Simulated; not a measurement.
# SnO2 (P4_2/mnm): V_O-V_Sn, q = 0, part 2 of 2

How does the lattice of SnO2 (P4_2/mnm) respond to V_O-V_Sn at charge 0, and which states lie at the filling edge? The model is a cell of 72 host atoms with 1 O and 1 Sn taken out.

Plane-wave PAW DFT, r2SCAN; relaxation and single points of a defect supercell.

So far: The structure; Relaxation, r2SCAN.

### 3. Levels and charges at this geometry

Level of this step: plane-wave PAW DFT, r2SCAN; single point of a neutral defect supercell on the structure relaxed with r2SCAN; PAW set soft_1.

The relaxed structure is kept and the sampling changed to a 2×2×2 shifted mesh. This run also reports how far each state near the gap is spread.

The sampling is now a 2×2×2 shifted mesh.

q0.point/input.yaml reads:

```yaml
crystal:
  checkpoint: "../q0.relax.run"
  host: checkpoint
basis:
  ecutwfc: 500
  xc_grid: 2
hamiltonian:
  xc: r2scan
  pseudopotentials: { kind: paw, paw: { folder: soft_1 } }
kpoints:
  mp_grid: { grid: [2, 2, 2], shift: [0.5, 0.5, 0.5] }
scf:
  occupations: { method: fermi_dirac, width: 0.01 }
  max_iter: 100
output:
  forces: true
  eigenvalues: true
  charged_corrections:
    epsilon: [4.6, 4.6, 4.91]
    static_epsilon: [13.48, 13.48, 10.42]
    defect_position: [0.326486, 0.673514, 0.5]
  eigenstates: { localisation: true }
  populations: true
  band_densities: [{ bands: [v1, v1] }, { bands: [c1, c1] }]
  write_density: true
  write_potential: true
  volumetric_format: npy
checkpoint:
  read: "../q0.relax.run"
  write: "../q0.point.run"
  compress: false
  write_wavefunctions: false
  write_every: 100000
```

The run is started by

```bash
$ dft run input.yaml --threads 4 --pin off --max-ram 15073MiB --backend cpu --events-out ev --progress --plain --runs-dir out
```

Numbers of over 12 decimals in the logs are rounded to 6 here.

Output:

```text
[...]
crystal.checkpoint: the structure is that of <dir>, a `relax` run, at its step 8: its result, under r2scan at a charge of 0 e; 70 atoms read, 0 with a starting moment; crystal.structure_sha256 for this input is
[...]
Crystal: 70 atoms, lattice volume = 869.415 Å³
Basis set: ecut = 500 eV, 22119 PW (Γ), exchange–correlation on 144×144×144 points (8 copies of the dense FFT grid, shifted against one another)
Bands: 372, of which v1, the nominal top of the filled ones, is band 302 counted from 1 (301 counted from 0)
Symmetry: 1 space group operations
[...]
k-points: 4 of 8 (time reversal used)
[...]
Stability of the state it starts from, as read at its close in the unpolarized treatment: not read negative (Ritz values of 1 − χ₀K, real part plus size of imaginary part, from 1.1 to 1.1, by its mixing steps under no symmetry)
[...]
SCF iter  15: F=-165612.603319 eV  HF=-165612.603319 eV  |F-HF|=8.07e-8  |Δ(HF+E_count)|=   3.61e-9  Δρ=3.06e-6  dr2=9.58e-8  dr2_τ=4.21e-9  ethr=1.66e-11  ⟨swp⟩=9.5  Hψ=10198  notcnv=0
SCF 1 converged in 15 iterations: F = -165612.603319 eV  dr2 = 9.58e-8
[...]
SCF converged after 15 iterations
Free energy (F): -165612.603319 eV
[...]
Internal energy: -165612.593008 eV  (E = F + TS)
E sigma→0 (E₀):  -165612.598164 eV
Entropy (-TS):   -0.010311 eV (-0.147 meV/atom)
Fermi energy:    8.365303 eV
[...]
--- Forces (eV/Å), atoms counted from 1 ---
  atom   1  Sn     0.03573482    -0.03205843     0.00648618
  atom   2  Sn     0.01576760    -0.00573942    -0.00295552
  [... 16 atoms left out ...]
  atom  19  Sn     0.00178289     0.02562456     0.00050888
  [... 6 atoms left out ...]
  atom  26  O     -0.04349841     0.05083951     0.00335943
  atom  27  O      0.00917557    -0.07358454    -0.00240418
  atom  28  O     -0.00976066     0.00602431     0.01360788
  atom  29  Sn    -0.02262252     0.00589503    -0.00015552
  [... 2 atoms left out ...]
  atom  32  O      0.00560479     0.00725143     0.00869179
  atom  33  O     -0.00022442    -0.00007314    -0.00860409
  atom  34  O      0.06209876    -0.01027098    -0.00302485
  [... 25 atoms left out ...]
  atom  60  Sn     0.00098380     0.01574899    -0.00011766
  [... 5 atoms left out ...]
  atom  66  Sn    -0.01492733     0.00194732    -0.00549627
  [... 4 atoms left out ...]
  max |Σ_I F_I| component: 5.52e-4 eV/Å
--- Band table (eV) ---
[...]
[... further k-points left out ...]
--- Löwdin populations: 70 sites ---
  site symbol       q [e]
     0     Sn     12.1454
     1     Sn     12.1392
  [... 16 atoms left out ...]
    18     Sn     12.1364
  [... 6 atoms left out ...]
    25      O      6.7049
    26      O      6.7554
    27      O      6.7515
    28     Sn     12.1363
  [... 2 atoms left out ...]
    31      O      6.8451
    32      O      6.7517
    33      O      6.7555
  [... 25 atoms left out ...]
    59     Sn     12.1422
  [... 5 atoms left out ...]
    65     Sn     12.1420
  [... 4 atoms left out ...]
  spilling = 0.005058 (of n_electrons = 604.000000)
--- Band densities, each state counted as filled ---
  window                                       electrons  max residual (eV)  cut levels
  bands: [v1, v1]                               2.000000             3.2e-9           0
  bands: [c1, c1]                               2.000000             1.0e-7           0
```

It took 3 min on 4 threads of Arm Neoverse V2, shared host; peak memory 7 GiB.

Under r2SCAN at a 2×2×2 shifted mesh the largest force component on this structure is 0.07 eV/Å.

States next to the filling edge at the first k-point, on the run's own zero (eigenstates.tsv). The participation number counts the atoms that a state is spread over, of 70; bands count from 0.

```
spin  band  energy (eV)  occupation  participation  largest share on  share
both   296        7.990        2.00           22.9               O33   0.10
both   297        8.086        2.00            9.0               O27   0.19
both   298        8.130        2.00           10.8               O34   0.17
both   299        8.223        2.00            7.6               O33   0.18
both   300        8.280        2.00            9.9               O26   0.21
both   301        8.330        1.94            8.2               O34   0.17
both   302        8.385        0.24            9.5               O26   0.16
both   303       10.885        0.00           30.0              Sn60   0.10
both   304       11.953        0.00           32.9              Sn66   0.09
both   305       12.585        0.00           32.0              Sn60   0.09
both   306       12.880        0.00           52.3              Sn41   0.04
```

Valence electrons by atom (Löwdin), nearest atoms first, with the excess over far atoms of the same element, which can also hold differences between inequivalent host sites (the log counts sites from 0):

```
atom  distance from the centre (Å)  electrons  excess
 O33                          2.38      6.752  -0.107
 O28                          2.38      6.752  -0.108
 O27                          2.38      6.755  -0.104
 O34                          2.38      6.755  -0.104
Sn66                          3.01     12.142  -0.002
Sn60                          3.01     12.142  -0.002
 O26                          3.05      6.705  -0.154
Sn29                          3.31     12.136  -0.008
```

Electrostatic potential energy in the ab plane at fractional z = 0.500, through the centre, with atoms of Sn and O within 0.45 Å of it. With pseudopotentials it is smooth inside the atoms' cores, unlike the true potential.

Ten even steps from '0' (-28 eV) to '9' (18 eV), each cell a mean:
```
875589999998887535899999888
830049999999886000688888888
820039999999996100677788888
973379999999999645632367899
999999999999999986235326899
999999999999999985179715899
999999999999999886158526899
999999999999999887421246789
999999999999888888766661027
889999999988888888888850005
888999999988888889999982027
888999999888888889999998778
875689999888886226999999888
710058888888882002888888888
710047777888884002777788888
952364334788998657643367899
998742441478999987224226899
998724994378999985179825889
998733772378999986159615899
998862113666899987412146689
998887667400389988765662016
888888888300178888888860004
888899999731488889999983126
888899999988888889999998878
```
Columns run along a (9.5 Å; values clipped at the 3rd and 97th percentile), rows up along b (9.5 Å). Atoms in or near the plane, at fractional coordinates: Sn at (0.25, 0.25), O at (0.09, 0.40), O at (0.40, 0.10), O at (0.10, 0.90), Sn at (0.75, 0.25), O at (0.59, 0.41), O at (0.90, 0.10), Sn at (0.75, 0.75), O at (0.60, 0.91), O at (0.90, 0.60).

Valence density in the ab plane at fractional z = 0.500, through the centre, with atoms of Sn and O within 0.45 Å of it. It is the smooth field of the valence electrons, not physical close to the nuclei.

Ten steps, logarithmic in the rise over the least value, from '0' (0 e/Å³) to '9' (11 e/Å³), each cell a mean:
```
345531000011123565310001112
368863100000125788521000011
368863100000025787532110001
246642000000013565444321001
122220000000001233578742100
000000000000000012699962100
000000000000000012589853210
100000000000000011356544442
200000000000000001122347774
210000000000000000001258985
211000000000001111000246764
222210000000012332100123432
345531000000124665210001111
478852100000136887310000012
478863211100136886321110001
356643443110013554334321001
123346886310001222478742100
011248998411000012699963100
000147997422100012589863211
100124664455421011356644442
210011223578631001122346775
210000113688742100011247985
211100012467531111000136764
222210001233322232100023432
```
Columns run along a (9.5 Å), rows up along b (9.5 Å). Atoms in or near the plane, at fractional coordinates: Sn at (0.25, 0.25), O at (0.09, 0.40), O at (0.40, 0.10), O at (0.10, 0.90), Sn at (0.75, 0.25), O at (0.59, 0.41), O at (0.90, 0.10), Sn at (0.75, 0.75), O at (0.60, 0.91), O at (0.90, 0.60).

From the caveats of place-levels on the r2SCAN run of this state at a 2×2×2 shifted mesh, each cut to its opening words:

- charge 0: the far atoms show a dipole or second moment of the defect's charge, for which the correction takes or leaves out 0.244 eV: further moments aren't read, and [...]
- charge 0: its displacements don't fall off away from the defect: farther atoms stand 0.046 Å off the host's places

### 4. Results

* charge: 0
* total moment: none, the run has no spin polarisation
* energy over the lowest state of this charge, uncorrected: 0.61 eV
* energy gained in the first finished relaxation of this state as set up: 3.22 eV, from the randomly displaced start
* largest displacement from the ideal sites: 0.18 Å
* atoms nearest to the centre: O 2.38, O 2.38, O 2.38, O 2.38, Sn 3.01, Sn 3.01, O 3.05 Å
* states at the filling edge: filled in part

At charge 0 the cell relaxes by 3.22 eV from its start (a figure that depends in part on that start) in its first finished relaxation; after the last one (r2SCAN) atoms stand up to 0.18 Å from the ideal sites. place-levels (r2SCAN) holds charge 0 at 2 μB (lowest) and 0 μB (0.25 eV over the lowest), and puts (+1/0) at 0.40 eV and (0/−1) at 0.43 eV above the valence top, with a gap of 1.80 eV. Another run of this charge, with another spin or start, lies 0.61 eV lower under r2SCAN at a 2×2×2 shifted mesh, so this is not the ground state. The energy fell by 3.220 eV from the randomly displaced start; against the sites as typed, Sn60 ends farthest off, by 0.18 Å, once the mean shift is taken out. Under r2SCAN at a 2×2×2 shifted mesh, some levels at the filling edge are filled in part, under a smearing of 0.01 eV. What this leaves open: r2SCAN makes the gap too small and tends to spread out bound carriers; spin–orbit coupling, which can matter with heavy atoms, is left out.

[Logs are printed without paths, hosts, clocks, repeated set-up lines and the standing remarks that a program may print on its own settings, such as how far it seeks lower states.]

[Hosts, paths, dates, database ids (printed as entryN), source tags and the programs' standing remarks are cut or masked in the printed files.]

[A defect's name tells the site on which it was built; relaxed atoms can leave that site.]

[For some hosts the program warned that the k-mesh of the response run may be too coarse for force constants and the static dielectric constant; such warnings are not shown here.]
